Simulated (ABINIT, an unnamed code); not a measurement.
# PbI2 (P-3m1): G0W0 with ABINIT, start to end, part 3 of 3

Aim: the G0W0 gap of PbI2 (P-3m1) on PBE, step by step.

ABINIT 10.8.3; PBE and many-body steps on it, plane waves. Known limits of the many-body steps: not at the basis limit; no spin-orbit coupling; coarse k mesh.

So far. Step 4 (Empty states on the mesh, 3×3×2 mesh, 728 bands): On this mesh the gap is 2.234 eV. Step 5 (Screening, 3×3×2 mesh, 662 bands, screening to 272.1 eV): Local fields lower ε∞ by 19 %. On a Γ-centred mesh this coarse the value itself is usually too large, while a short band sum pulls it down.

**6. Self-energy, 3×3×2 mesh, 662 bands, screening to 272.1 eV**

The self-energy is evaluated for the states that the input lists, and the levels follow from it, in one-shot runs by the linearised quasiparticle equation.

This step: G0W0 on PBE, plane waves, norm-conserving pseudopotentials.

The input, run.abi:

```
acell 3*1.0 Angstrom
rprim 
  4.554999999978 0.000000000005 0.000000000000
  -2.277499999993 3.944745714217 0.000000000000
  0.000000000000 0.000000000000 6.977000000000
ntypat 2
znucl 82 53
natom 3
typat 1 2 2
xred 
  0.000000000000 0.000000000000 0.000000000000
  0.333333333333 0.666666666667 0.265000000000
  0.666666666667 0.333333333333 0.735000000000
pp_dirpath "pseudos"
pseudos "Pb.upf, I.upf"
ecut 34
ngkpt 3 3 2
nshiftk 1
shiftk 0 0 0
kptopt 1
chksymbreak 0
istwfk *1
occopt 1
irdwfk 1
optdriver 4
nband 662
gwcalctyp 0
ecutsigx 34
symsigma 1
nkptgw 2
kptgw 
  0.0000000000 0.0000000000 0.5000000000
  0.0000000000 0.0000000000 0.0000000000
bdgw 
  34 39
  34 39
ecuteps 10
irdscr 1
ppmodel 1
indata_prefix "in"
outdata_prefix "out"
tmpdata_prefix "tmp"
```

Launch:

```sh
$ OMP_NUM_THREADS=1 mpirun -n 16 abinit run.abi > log
```

Numbers of over 12 decimals in the logs are rounded to 6 here.

Log:

```text
.Version 10.8.3 of ABINIT. v10.8.2 released Aug 2026.

 Symmetries : space group P-3 m 1 (#164); Bravais hP (primitive hexag.)
[... echo of the input left out ...]
== DATASET  1 ==================================================================
-   mpi_nproc: 16, omp_nthreads: 1 (-1 if OMP is not activated)

--- !DatasetInfo
iteration_state: {dtset: 1, }
dimensions: {natom: 3, nkpt: 6, mband: 662, nsppol: 1, nspinor: 1, nspden: 1, mpw: 8051, }
cutoff_energies: {ecut:  34.0, pawecutdg:  -1.0, }
electrons: {nelect:   7.20000000E+01, charge:   0.00000000E+00, occopt:   1.00000000E+00, tsmear:   1.00000000E-02, }

 SIGMA: Calculation of the GW corrections

 Based on a program developped by R.W. Godby, V. Olevano, G. Onida, and L. Reining.
 Incorporated in ABINIT by V. Olevano, G.-M. Rignanese, and M. Torrent.
.Using double precision arithmetic ; gwpc =  8

[... cell and pseudopotentials left out ...]
--------------------------------------------------------------------------------

 ==== K-mesh for the wavefunctions ====
 Number of points in the irreducible wedge :     6
[... list of points left out ...]
 Together with 12 symmetry operations and time-reversal symmetry
 yields    18 points in the full Brillouin Zone.

 ==== Q-mesh for screening function ====
 Number of points in the irreducible wedge :     6
[... list of points left out ...]
 Together with 12 symmetry operations and time-reversal symmetry
 yields    18 points in the full Brillouin Zone.

 vcoul_init : cutoff-mode = AUXILIARY_FUNCTION
 q-points for optical limit:   1
     1)      0.000010    0.000020    0.000030
 setmesh: FFT mesh size selected  =    40x   40x   72
          total number of points  =       115200

 Number of electrons calculated from density =   72.0000; Expected =   72.0000
 average of density, n =  0.085106
 r_s =    1.4103
 omega_plasma =   28.1407 [eV]

 === KS Band Gaps ===
  >>>> For spin  1
   Minimum direct gap =   2.2338 [eV], located at k-point      :   0.0000  0.0000  0.5000
   Fundamental gap    =   2.2338 [eV], Top of valence bands at :   0.0000  0.0000  0.5000
                                       Bottom of conduction at :   0.0000  0.0000  0.5000
 SIGMA fundamental parameters:
 PLASMON POLE MODEL  1
 number of plane-waves for SigmaX                 8051
 number of plane-waves for SigmaC and W           1267
 number of plane-waves for wavefunctions          8051
 number of bands                                   662
 number of independent spin polarizations            1
 number of spinorial components                      1
 number of k-points in IBZ                           6
 number of q-points in IBZ                           6
 number of symmetry operations                      12
 number of k-points in BZ                           18
 number of q-points in BZ                           18
 number of frequencies for dSigma/dE                 9
 frequency step for dSigma/dE [eV]                0.25
 number of omega for Sigma on real axis              0
 max omega for Sigma on real axis  [eV]           0.00
 zcut for avoiding poles [eV]                     0.10

 EPSILON^-1 parameters (SCR file):
 dimension of the eps^-1 matrix on file           1267
 dimension of the eps^-1 matrix used              1267
 number of plane-waves for wavefunctions          8051
 number of bands                                   662
 number of q-points in IBZ                           6
 number of frequencies                               2
 number of real frequencies                          1
 number of imag frequencies                          1

 matrix elements of self-energy operator (all in [eV])

 Perturbative Calculation

--- !SelfEnergy_ee
iteration_state: {dtset: 1, }
kpoint     : [   0.000,    0.000,    0.500, ]
spin       : 1
KS_gap     :    2.234
QP_gap     :    3.175
Delta_QP_KS:    0.941
data: !SigmaeeData |
     Band     E0 <VxcDFT>   SigX SigC(E0)      Z dSigC/dE  Sig(E)    E-E0       E
       34   3.214 -13.619 -16.284   1.430   0.796  -0.257 -14.602  -0.983   2.231
       35   3.214 -13.619 -16.284   1.430   0.796  -0.257 -14.602  -0.983   2.231
       36   3.966 -13.941 -15.803   0.835   0.802  -0.247 -14.764  -0.823   3.142
       37   6.200  -9.978  -6.277  -3.558   0.823  -0.215  -9.860   0.118   6.318
       38   7.163 -10.948  -7.106  -3.576   0.817  -0.224 -10.731   0.217   7.380
       39   7.163 -10.948  -7.106  -3.576   0.817  -0.224 -10.731   0.217   7.380

--- !SelfEnergy_ee
iteration_state: {dtset: 1, }
kpoint     : [   0.000,    0.000,    0.000, ]
spin       : 1
KS_gap     :    3.192
QP_gap     :    4.254
Delta_QP_KS:    1.062
data: !SigmaeeData |
     Band     E0 <VxcDFT>   SigX SigC(E0)      Z dSigC/dE  Sig(E)    E-E0       E
       34   3.037 -13.446 -16.192   1.486   0.794  -0.259 -14.447  -1.001   2.036
       35   3.037 -13.446 -16.192   1.486   0.794  -0.259 -14.447  -1.001   2.036
       36   3.253 -13.539 -16.051   1.347   0.795  -0.258 -14.465  -0.926   2.327
       37   6.445 -10.167  -6.467  -3.534   0.821  -0.218 -10.031   0.136   6.581
       38   7.346 -11.220  -7.300  -3.633   0.815  -0.227 -10.986   0.234   7.580
       39   7.346 -11.220  -7.300  -3.633   0.815  -0.227 -10.986   0.234   7.580

== END DATASET(S) ==============================================================
================================================================================

 -outvars: echo values of variables after computation  --------
           etotal      0.0000000000E+00
            nband         662
             nkpt           6
          spgroup         164
 [... the other variables as echoed above ...]

 Calculation completed.
```

Numbers from this step:

```yaml
g0w0_gap_on_the_points_computed: 3.176 eV
starting_gap_on_the_mesh: 2.234 eV
k_of_the_valence_top: 0, 0, 0.5
k_of_the_conduction_bottom: 0, 0, 0.5
z_at_the_valence_top: 0.802
z_at_the_conduction_bottom: 0.823
least_direct_g0w0_gap_on_the_computed_points: 3.176 eV
```

The gap on the mesh goes from 2.23 eV to 3.18 eV, a correction of +0.94 eV.

Limits: finite bands, cutoff and mesh; no spin-orbit coupling; coarse k mesh. v1 is the top filled band, c1 the lowest empty one. Levels before and after the correction, in eV, zero at the valence-band top of each column:

```tsv
	conduction bottom	valence top
Kohn-Sham	2.23	0.00
G0W0	3.18	0.00
```

```tsv
	level	energy (eV)
Kohn-Sham	(0 0 0.5) v3-v2	-0.752
Kohn-Sham	(0 0 0.5) v1	0.000
Kohn-Sham	(0 0 0.5) c1	2.234
Kohn-Sham	(0 0 0.5) c2-c3	3.197
G0W0	(0 0 0.5) v3-v2	-0.911
G0W0	(0 0 0.5) v1	0.000
G0W0	(0 0 0.5) c1	3.176
G0W0	(0 0 0.5) c2-c3	4.238
```

**8. What came out**

| Quantity | Value |
| --- | --- |
| PBE gap | 2.23 eV, direct |
| G0W0 gap on the mesh | 3.18 eV |
| GW settings | 3×3×2 mesh, 662 bands, screening to 272.1 eV, Godby-Needs plasmon pole |
| known limits | not at the basis limit; no spin-orbit coupling; coarse k mesh |

G0W0 moves the gap on the mesh from 2.23 eV to 3.18 eV (+0.94 eV), with Z of 0.80 and 0.82 at the edges. Local fields lower the RPA ε∞ on this mesh from 7.56 to 6.09; a Γ-centred mesh this coarse tends to raise both, most where the direct gap is narrow, while a short band sum lowers them. Only 2 of the mesh's irreducible points were corrected, so a valley elsewhere could overtake. Bands and cutoff are finite, so the gap is not at the basis limit. The miss can reach some tenths of an eV and take either sign; the mesh is an error of its own. In the G0W0 run levels were corrected at 2 k points alone, so a gap called «on the mesh» is the least over those, and an edge elsewhere would be missed. The 3×3×2 mesh is coarse for this cell, which bears on the long-range parts of exchange and screening. Where an edge is built on 6p states of lead, bismuth or thallium, scalar-relativistic gaps usually stand too wide, by a few tenths to over one eV. The many-body steps are scalar-relativistic: spin-orbit coupling is not in them.

[Paths, hosts, dates, memory and timing lines, banners, echoed tables and standing remarks are left out of the program output.]

[Logs are printed without paths, hosts, clocks, repeated set-up lines and the standing remarks that a program may print on its own settings, such as how far it seeks lower states.]

[Runs of the session that timed out or met a known fault of the program may be left out.]

[Hosts, paths, dates, database ids (printed as entryN), source tags and the programs' standing remarks are cut or masked in the printed files.]

[G0W0 gaps are taken among the corrected bands and points alone; a level outside them can change the order at an edge.]

[Where the unnamed code stands beside ABINIT at settings called matched, ABINIT's density can come from a denser mesh and the files from another edition; pairs whose starting gaps differed by over 0.03 eV were left out, so agreement reads better than it is.]
